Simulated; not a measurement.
# Na_Zn (−1) in a 72-atom cell of ZnO (P6_3mc), part 2 of 2

Aim: the structure, spin and electronic states of Na_Zn in ZnO (P6_3mc) with charge −1. The model is a cell of 72 host atoms with 1 Zn taken out and 1 Na put in.

Plane-wave PAW DFT, PBE; relaxation and single points of a defect supercell at fixed charge in a uniform background.

So far: The starting structure; Relaxing the atoms, PBE.

## Step 3: Single point

Level of this step: plane-wave PAW DFT, PBE; single point of a charged defect supercell on the structure relaxed with PBE; PAW set soft_1.

The relaxed structure is kept and the sampling changed to a 2×2×2 shifted mesh. This run also reports how far each state near the gap is spread, and the spin density at the nuclei.

The sampling is now a 2×2×2 shifted mesh.

Input file qm1_M2.point/input.yaml:

```yaml
crystal:
  checkpoint: "../qm1_M2.relax_smeared.run"
  host: checkpoint
total_charge: -1
basis:
  ecutwfc: 420
  xc_grid: 2
hamiltonian:
  xc: pbe
  pseudopotentials: { kind: paw, paw: { folder: soft_1 } }
kpoints:
  mp_grid: { grid: [2, 2, 2], shift: [0.5, 0.5, 0.5] }
magnetization:
  spin_polarized: true
  initial_magnetization: 2
  spin_locking: { lock_magnetization: hard }
scf:
  occupations: { method: fermi_dirac, width: 0.01 }
  max_iter: 100
output:
  forces: true
  eigenvalues: true
  charged_corrections:
    epsilon: [5.21, 5.21, 5.27]
    static_epsilon: [10.46, 10.46, 11.47]
    defect_position: [0.444444, 0.555556, 0.000729]
  eigenstates: { localisation: true }
  populations: true
  efg: {}
  band_densities: [{ bands: [v1, v1] }, { bands: [c1, c1] }]
  write_density: true
  write_potential: true
  volumetric_format: npy
checkpoint:
  read: "../qm1_M2.relax_smeared.run"
  write: "../qm1_M2.point.run"
  compress: false
  write_wavefunctions: false
  write_every: 100000
```

The run is started by

```sh
$ dft run input.yaml --threads 4 --pin off --max-ram 7536MiB --backend cpu --events-out ev --progress --plain --runs-dir out
```

Numbers of over 12 decimals in the logs are rounded to 6 here.

The program printed:

```text
[...]
Warning: at least one further symmetry operation maps every atom of the structure, as the run holds it, onto an atom to within 2.85e-5 (fractional), and is not used: no operation is sought that the atoms, as the run holds them, miss by more than 2.00e-5, [...]
crystal.checkpoint: the structure is that of <dir>, a `relax` run, at its step 5: its result, under pbe at a charge of -1 e; 72 atoms read, 0 with a starting moment; crystal.structure_sha256 for this input is
[...]
Crystal: 72 atoms, lattice volume = 887.815 Å³
Basis set: ecut = 420 eV, 17399 PW (Γ), exchange–correlation on 144×144×144 points (8 copies of the dense FFT grid, shifted against one another)
Bands: 396, of which v1, the nominal top of the filled ones, is band 323 counted from 1 (322 counted from 0)
Symmetry: 1 space group operations
[...]
k-points: 4 of 8 (time reversal used)
[...]
Stability of the state it starts from, as read at its close in the collinear treatment: not read negative (Ritz values of 1 − χ₀K, real part plus size of imaginary part, from 1.0 to 1.3, by its mixing steps under no symmetry); [...]
Starting moments: Σ|m| = 2 μB on 72 of 72 sites; this step starts from the density that it was given
[...]
iter 1 solved again at ethr=1.00e-5 eV; its pass at ethr=3.10e-3 eV (dr2=6.46e-2 eV) is discarded
[...]
SCF iter  13: F=-138084.212730 eV  HF=-138084.212730 eV  |F-HF|=2.46e-8  |Δ(HF+E_count)|=   3.47e-8  Δρ=1.03e-6 (↑8.05e-7 ↓1.03e-6)  dr2=3.60e-8  dr2_m=4.96e-10  M=2.000 μB ∫|m|=2.002 μB  ethr=1.55e-11  ⟨swp⟩=7.0  Hψ=18102  notcnv=0
SCF 1 converged in 13 iterations: F = -138084.212730 eV  dr2 = 3.60e-8
[...]
SCF converged after 13 iterations
[...]
Magnetization: 2.0000 μB (324.0000 up, 322.0000 down)
Absolute magnetization: 2.0039 μB (∫|ρ↑−ρ↓|, with the PAW one-centre terms)
[...]
Per-site moments (μB) at R_I (Å): [(0.00728977, 0.823692), (0.014353, 0.799266), (0.026738, 0.823692), [... 69 left out ...]
Free energy (F): -138084.212730 eV
[...]
Internal energy: -138084.206597 eV  (E = F + TS)
E sigma→0 (E₀):  -138084.209663 eV
Entropy (-TS):   -0.006133 eV (-0.085 meV/atom)
Fermi energy:    7.588482 (↑ 9.085588, ↓ 6.450782) eV
[...]
--- Forces (eV/Å), atoms counted from 1 ---
  atom   1  Zn     0.00109872    -0.01095627    -0.01428751
  atom   2  Zn     0.01493182    -0.02500828     0.00149803
  [... 6 atoms left out ...]
  atom   9  Zn    -0.01930593    -0.01066325    -0.00419690
  atom  10  Zn    -0.01815761     0.02665888    -0.00016701
  [... 2 atoms left out ...]
  atom  13  Zn     0.00235689    -0.00323097    -0.02357039
  [... 2 atoms left out ...]
  atom  16  O      0.00730736    -0.00026102     0.00540670
  [... 17 atoms left out ...]
  atom  34  Na     0.00304839    -0.00211786     0.01516595
  atom  35  O     -0.00411460     0.00230319    -0.06617621
  [... 4 atoms left out ...]
  atom  40  O     -0.00506928     0.00217951     0.00573161
  atom  41  Zn    -0.00036615     0.02211622    -0.00390072
  [... 3 atoms left out ...]
  atom  45  Zn     0.00407619    -0.00058520    -0.02319262
  [... 2 atoms left out ...]
  atom  48  O      0.00486517    -0.00532733     0.00596445
  [... 24 atoms left out ...]
  max |Σ_I F_I| component: 1.23e-4 eV/Å
--- PAW observables at the nuclei: V_zz in 10²¹ V/m², potentials from the cell's mean, atoms counted from 1 ---
  [... 16 lines on atoms farther from the defect left out ...]
  atom   9  Zn V_zz =    -2.373040   η = 0.0605   by run symmetry: allowed
            electrostatic potential = -3944.288561 V   contact ρ = 170021.108671 e/Å³   contact ρ_s (e/Å³): all electrons +0.499829, valence +0.519077
  atom  10  Zn V_zz =    -2.392451   η = 0.2261   by run symmetry: allowed
[...]
atom  13  Zn V_zz =    -1.964672   η = 0.1561   by run symmetry: allowed
[...]
atom  16  O  V_zz =    -5.921876   η = 0.0303   by run symmetry: allowed
[...]
atom  34  Na V_zz =    +0.059598   η = 0.4469   by run symmetry: allowed
[...]
atom  35  O  V_zz =    -6.740033   η = 0.0151   by run symmetry: allowed
[...]
atom  40  O  V_zz =    -6.202807   η = 0.0555   by run symmetry: allowed
[...]
atom  41  Zn V_zz =    -2.374445   η = 0.0610   by run symmetry: allowed
[...]
atom  45  Zn V_zz =    -1.962281   η = 0.1566   by run symmetry: allowed
[...]
atom  48  O  V_zz =    -5.920927   η = 0.0302   by run symmetry: allowed
[...]
F Makov-Payne    = n/a  (the rows are of the electrons' constant alone; dft place-levels tells what screens the charge)
[...]
--- Band table (eV; the first three rows and the last of 8) ---
[...]
[... further k-points left out ...]
--- Löwdin populations: 72 sites ---
  site symbol       q [e]    m [muB]
     0     Zn     10.5770     0.0204
     1     Zn     10.5602     0.0201
  [... 6 atoms left out ...]
     8     Zn     10.5668     0.0175
     9     Zn     10.5597     0.0191
  [... 2 atoms left out ...]
    12     Zn     10.5647     0.0181
  [... 2 atoms left out ...]
    15      O      7.2572     0.0751
  [... 17 atoms left out ...]
    33     Na      8.3464     0.0165
    34      O      7.2693     0.0467
  [... 4 atoms left out ...]
    39      O      7.2589     0.0715
    40     Zn     10.5668     0.0175
  [... 3 atoms left out ...]
    44     Zn     10.5647     0.0181
  [... 2 atoms left out ...]
    47      O      7.2571     0.0751
  [... 24 atoms left out ...]
  spilling = 0.009284 (of n_electrons = 646.000000)
--- Band densities, each state counted as filled ---
  window                                       electrons  max residual (eV)  cut levels
  bands: [v1, v1]                    1.000000 + 1.000000             2.2e-5           0
  bands: [c1, c1]                    1.000000 + 1.000000             7.8e-5           0
```

It took 5 min on 4 threads of Arm Neoverse V2, shared host; peak memory 4.5 GiB.

In the SCF lines HF is the Harris–Foulkes energy and dr2 the Hartree energy of the density residual, in eV; the loop may stop once dr2 is under the threshold and the program's other checks hold. Hψ counts applications of the Hamiltonian.

Under PBE at a 2×2×2 shifted mesh the largest force component on this structure is 0.07 eV/Å.

States next to the filling edge at the first k-point, on the run's own zero (eigenstates.tsv). The participation number counts the atoms that a state is spread over, of 72; bands count from 0.

| spin | band | energy (eV) | occupation | participation | largest share on | share |
| --- | --- | --- | --- | --- | --- | --- |
| down | 317 | 6.180 | 1.00 | 48.2 | O35 | 0.05 |
| down | 318 | 6.207 | 1.00 | 50.7 | O40 | 0.05 |
| down | 319 | 6.225 | 1.00 | 36.8 | O16 | 0.08 |
| down | 320 | 6.292 | 1.00 | 39.4 | O16 | 0.06 |
| down | 321 | 6.364 | 1.00 | 45.9 | O35 | 0.07 |
| down | 322 | 6.442 | 0.70 | 30.6 | O40 | 0.11 |
| down | 323 | 8.780 | 0.00 | 70.0 | O19 | 0.02 |
| down | 324 | 9.567 | 0.00 | 59.7 | O28 | 0.02 |
| down | 325 | 9.653 | 0.00 | 59.6 | Zn38 | 0.03 |
| down | 326 | 9.883 | 0.00 | 68.1 | O19 | 0.02 |
| down | 327 | 10.444 | 0.00 | 56.7 | O27 | 0.02 |
| up | 318 | 6.159 | 1.00 | 49.9 | O40 | 0.05 |
| up | 319 | 6.179 | 1.00 | 37.2 | O35 | 0.07 |
| up | 320 | 6.228 | 1.00 | 39.1 | O40 | 0.07 |
| up | 321 | 6.318 | 1.00 | 49.4 | O35 | 0.06 |
| up | 322 | 6.380 | 1.00 | 43.2 | O40 | 0.07 |
| up | 323 | 8.726 | 1.00 | 70.0 | O19 | 0.02 |
| up | 324 | 9.515 | 0.00 | 59.7 | O28 | 0.02 |
| up | 325 | 9.602 | 0.00 | 59.6 | Zn38 | 0.03 |
| up | 326 | 9.833 | 0.00 | 68.1 | O19 | 0.02 |
| up | 327 | 10.394 | 0.00 | 56.7 | O28 | 0.02 |
| up | 328 | 10.482 | 0.00 | 58.5 | O3 | 0.03 |

Valence electrons by atom (Löwdin), nearest atoms first, with the excess over far atoms of the same element, which can also hold differences between inequivalent host sites (the log counts sites from 0):

```csv
atom,distance from the centre (Å),electrons,excess
Na34,0.01,8.346,-
O16,2.19,7.257,-0.014
O48,2.19,7.257,-0.014
O40,2.20,7.259,-0.012
O35,2.24,7.269,-0.002
Zn13,3.27,10.565,-0.011
Zn9,3.27,10.567,-0.009
Zn10,3.27,10.560,-0.016
```

The largest moments in the atoms' spheres: O48 0.06, O16 0.06, O40 0.06, O56 0.05, O32 0.04, O64 0.04 μB.

Isotropic hyperfine couplings from the contact spin densities (Fermi contact term with core polarisation, no dipolar part), the largest:

```csv
atom,isotope,distance from the centre (Å),contact spin density (e/Å³),A (MHz)
O19,17O,6.02,0.452,-20.3
O52,17O,6.83,0.450,-20.2
O4,17O,5.99,0.443,-19.9
O68,17O,5.99,0.443,-19.9
O23,17O,6.56,0.443,-19.9
O20,17O,5.99,0.437,-19.6
O60,17O,6.83,0.432,-19.4
O28,17O,6.83,0.432,-19.4
O51,17O,6.01,0.428,-19.2
O3,17O,3.84,0.425,-19.1
```

Spin density in the ac plane at fractional y = 0.556, through the centre, with atoms of Zn and O and Na within 0.45 Å of it.

Values in units of 1e-2 e/Å³, 13 rows by 16 columns, each cell a mean:
```
0.0 0.7 0.5 0.0 0.2 0.1 0.0 0.0 0.0 0.2 0.1 0.1 0.9 0.2 0.1 0.1
0.1 0.1 0.1 0.1 0.1 0.1 0.0 0.0 0.0 0.1 0.1 0.0 0.1 0.1 0.1 0.1
0.1 0.1 0.1 0.1 0.1 0.1 0.1 0.1 0.1 0.1 0.1 0.1 0.1 0.1 0.1 0.2
0.2 1.9 1.6 0.1 0.1 0.1 1.5 3.2 0.5 0.1 0.1 0.5 2.3 1.0 0.1 0.1
0.2 1.5 1.2 0.1 0.1 0.1 1.1 2.3 0.3 0.1 0.1 0.4 1.7 0.8 0.1 0.1
0.1 0.1 0.1 0.1 0.1 0.1 0.1 0.1 0.1 0.1 0.1 0.1 0.1 0.1 0.1 0.1
0.1 0.8 0.6 0.1 0.1 0.1 0.4 1.3 0.1 0.1 0.1 0.1 1.0 0.3 0.1 0.1
0.1 0.2 0.1 0.1 0.1 0.1 0.1 0.2 0.1 0.1 0.1 0.1 0.2 0.1 0.1 0.1
0.1 0.1 0.1 0.1 0.1 0.0 0.0 0.1 0.0 0.1 0.1 0.1 0.1 0.1 0.1 0.1
0.1 0.4 0.4 0.1 0.1 0.1 1.1 2.6 0.3 0.1 0.1 0.1 0.6 0.2 0.1 0.2
0.2 2.6 2.2 0.2 0.1 0.1 1.5 3.2 0.4 0.1 0.1 0.7 3.2 1.3 0.1 0.1
0.1 0.2 0.1 0.1 0.1 0.1 0.1 0.1 0.1 0.1 0.1 0.1 0.2 0.1 0.1 0.1
0.1 1.5 1.4 0.1 0.1 0.0 0.0 0.1 0.0 0.1 0.1 0.3 2.2 0.6 0.1 0.1
```
Columns run along a (9.8 Å), rows up along c (10.6 Å). Atoms in or near the plane, at fractional coordinates: Zn at (0.11, 0.00), O at (0.11, 0.19), Zn at (0.11, 0.50), O at (0.11, 0.69), Na at (0.44, 0.00), O at (0.44, 0.21), Zn at (0.44, 0.50), O at (0.44, 0.69), Zn at (0.78, 0.00), O at (0.78, 0.19), Zn at (0.78, 0.50), O at (0.78, 0.69).

Valence density in the ac plane at fractional y = 0.556, through the centre, with atoms of Zn and O and Na within 0.45 Å of it. It is the smooth field of the valence electrons, not physical close to the nuclei.

Values in e/Å³, 13 rows by 16 columns, each cell a mean:
```
 0  5  4  0  0  0  2  5  0  0  0  1  7  2  0  0
 0  0  0  0  0  0  0  0  0  0  0  0  0  0  0  0
 0  0  0  0  0  0  0  0  0  0  0  0  0  0  0  0
 1  3  3  0  0  0  2  4  1  0  0  1  4  2  0  0
 0  3  2  0  0  0  2  3  1  0  0  1  3  1  0  0
 0  2  2  0  0  0  1  2  0  0  0  0  3  1  0  0
 1 13 11  0  0  0  6 18  1  0  0  2 18  5  0  0
 0  1  1  0  0  0  0  1  0  0  0  0  1  0  0  0
 0  0  0  0  0  0  0  0  0  0  0  0  0  0  0  0
 0  1  1  0  0  0  2  3  1  0  0  0  1  1  0  0
 1  5  4  1  0  0  2  4  1  0  0  1  6  2  0  0
 0  1  1  0  0  0  0  0  0  0  0  0  1  1  0  0
 0 10  9  0  0  0  4 10  1  0  0  2 14  3  0  0
```
Columns run along a (9.8 Å), rows up along c (10.6 Å). Atoms in or near the plane, at fractional coordinates: Zn at (0.11, 0.00), O at (0.11, 0.19), Zn at (0.11, 0.50), O at (0.11, 0.69), Na at (0.44, 0.00), O at (0.44, 0.21), Zn at (0.44, 0.50), O at (0.44, 0.69), Zn at (0.78, 0.00), O at (0.78, 0.19), Zn at (0.78, 0.50), O at (0.78, 0.69).

Electrostatic potential energy in the ac plane at fractional y = 0.556, through the centre, with atoms of Zn and O and Na within 0.45 Å of it. With pseudopotentials it is smooth inside the atoms' cores, unlike the true potential.

Ten even steps from '_' (-53 eV) to '@' (11 eV), each cell a mean:
```
%%++..__..**@@@@@@@@%%==__..##@@@@@@@@%%--____--##@@@@@@
@@%%**++**%%@@@@@@@@@@%%##%%@@@@@@@@@@@@##++++##@@@@@@@@
@@@@@@@@@@@@@@@@@@@@@@@@@@@@@@@@@@@@@@@@@@@@@@@@@@@@@@@@
@@@@@@@@@@@@@@@@@@@@@@@@@@@@@@@@@@@@@@@@@@@@@@@@@@@@@@@@
@@@@@@@@@@@@@@@@@@@@@@@@@@@@@@@@@@@@@@@@@@@@@@@@@@@@@@@@
@@@@%%%%@@@@@@%%%%@@@@@@%%%%@@@@%%%%%%@@@@%%%%@@@@%%%%%%
@@##==--++%%@@%%%%@@%%++--==##@@%%%%@@@@##==--**@@@@%%%%
@@##--::==%%@@@@@@@@%%==::--**@@@@@@@@@@**::::++@@@@@@@@
@@@@**++##@@@@@@@@@@@@##++**@@@@@@@@@@@@%%**++%%@@@@@@@@
@@@@%%%%%%@@@@@@@@@@@@@@%%%%@@@@@@@@@@@@@@%%%%@@@@@@@@@@
@@**--::==##@@@@@@@@%%==::--**@@@@@@@@%%++--::++%%@@@@@@
%%==______++@@@@@@@@++..____--%%@@@@@@##::____..**@@@@@@
%%++..__..**@@@@@@@@**::____==%%@@@@@@%%--____::##@@@@@@
@@%%**++**%%@@@@@@@@%%**++++%%@@@@@@@@@@##++++##@@@@@@@@
@@@@@@@@@@@@@@@@@@@@@@@@@@@@@@@@@@@@@@@@@@@@@@@@@@@@@@@@
@@@@@@@@@@@@@@@@@@@@@@@@@@@@@@@@@@@@@@@@@@@@@@@@@@@@@@@@
@@@@@@@@@@@@@@@@@@@@@@@@@@@@@@@@@@@@@@@@@@@@@@@@@@@@@@@@
@@@@%%%%@@@@@@%%%%@@@@##++**%%@@%%%%%%@@@@%%%%@@@@%%%%%%
@@%%==--==%%@@%%%%@@%%==::--**@@@@%%@@@@**----**@@@@%%%%
@@##--::--%%@@@@@@@@@@**====%%@@@@@@@@@@++::::++@@@@@@@@
@@@@**++##@@@@@@@@@@@@@@%%@@@@@@@@@@@@@@%%****%%@@@@@@@@
@@@@%%%%%%@@@@@@@@@@@@@@@@@@@@@@@@@@@@@@@@%%%%@@@@@@@@@@
@@##--::==##@@@@@@@@@@**====%%@@@@@@@@%%++--::++%%@@@@@@
%%==______++@@@@@@@@%%::____++@@@@@@@@##::____..##@@@@@@
```
Columns run along a (9.8 Å; values clipped at the 3rd and 97th percentile), rows up along c (10.6 Å). Atoms in or near the plane, at fractional coordinates: Zn at (0.11, 0.00), O at (0.11, 0.19), Zn at (0.11, 0.50), O at (0.11, 0.69), Na at (0.44, 0.00), O at (0.44, 0.21), Zn at (0.44, 0.50), O at (0.44, 0.69), Zn at (0.78, 0.00), O at (0.78, 0.19), Zn at (0.78, 0.50), O at (0.78, 0.69).

From the caveats of place-levels on the PBE run of this state at a 2×2×2 shifted mesh, each cut to its opening words:

- charge −1 (2 μB): it parts from the run at its places by a charge that spreads by about 4.4 Å along one vector (1.8 Å or more is wide), by its potential at epsilon [5.21, 5.21, [...]
- charge −1 (2 μB): its moments are held at its close (magnetization.spin_locking), by a field of 1.138 eV a Bohr magneton, and its energy and levels are of the state that this [...]

## Step 4: Outcome

| Property | Result |
| --- | --- |
| charge | −1 |
| total moment | 2.00 μB, locked in the input |
| energy over the lowest state of this charge, uncorrected | 1.95 eV |
| energy gained in the first finished relaxation of this state as set up | 1.25 eV, from the randomly displaced start |
| largest displacement from the ideal sites | 0.23 Å |
| neighbours of Na34 | O 2.20, O 2.20, O 2.20, O 2.23, Zn 3.27, Zn 3.27, Zn 3.27, Zn 3.28, Zn 3.28, Zn 3.28, Zn 3.28, Zn 3.28, Zn 3.28, Zn 3.28 Å |
| move of Na34 off its site | 0.01 Å |
| states at the filling edge | filled in part |
| largest moment in an atom's sphere | 0.06 μB on O48; 2 others come within a tenth of that |

**Reading.** At charge −1 the cell relaxes by 1.25 eV from its start (a figure that depends in part on that start) in its first finished relaxation; after the last one (PBE) atoms stand up to 0.23 Å from the ideal sites. place-levels (PBE) holds charge −1 at 0 μB (lowest) and 2 μB (1.97 eV over the lowest). Another run of this charge, with another spin or start, lies 1.95 eV lower under PBE at a 2×2×2 shifted mesh, so this is not the ground state. The energy fell by 1.245 eV from the randomly displaced start; against the sites as typed, O35 ends farthest off, by 0.23 Å, once the mean shift is taken out. Under PBE at a 2×2×2 shifted mesh, some levels at the filling edge are filled in part, under a smearing of 0.01 eV. Under PBE the spin or a carrier reads as spread out; as far as it is, those hyperfine couplings shrink as the cell grows and aren't those of a centre alone. Limits: PBE makes the gap too small and tends to spread out bound carriers.

[Logs are printed without paths, hosts, clocks, repeated set-up lines and the standing remarks that a program may print on its own settings, such as how far it seeks lower states.]

[Hosts, paths, dates, database ids (printed as entryN), source tags and the programs' standing remarks are cut or masked in the printed files.]

[A defect's name tells the site on which it was built; relaxed atoms can leave that site.]

[For some hosts the program warned that the k-mesh of the response run may be too coarse for force constants and the static dielectric constant; such warnings are not shown here.]
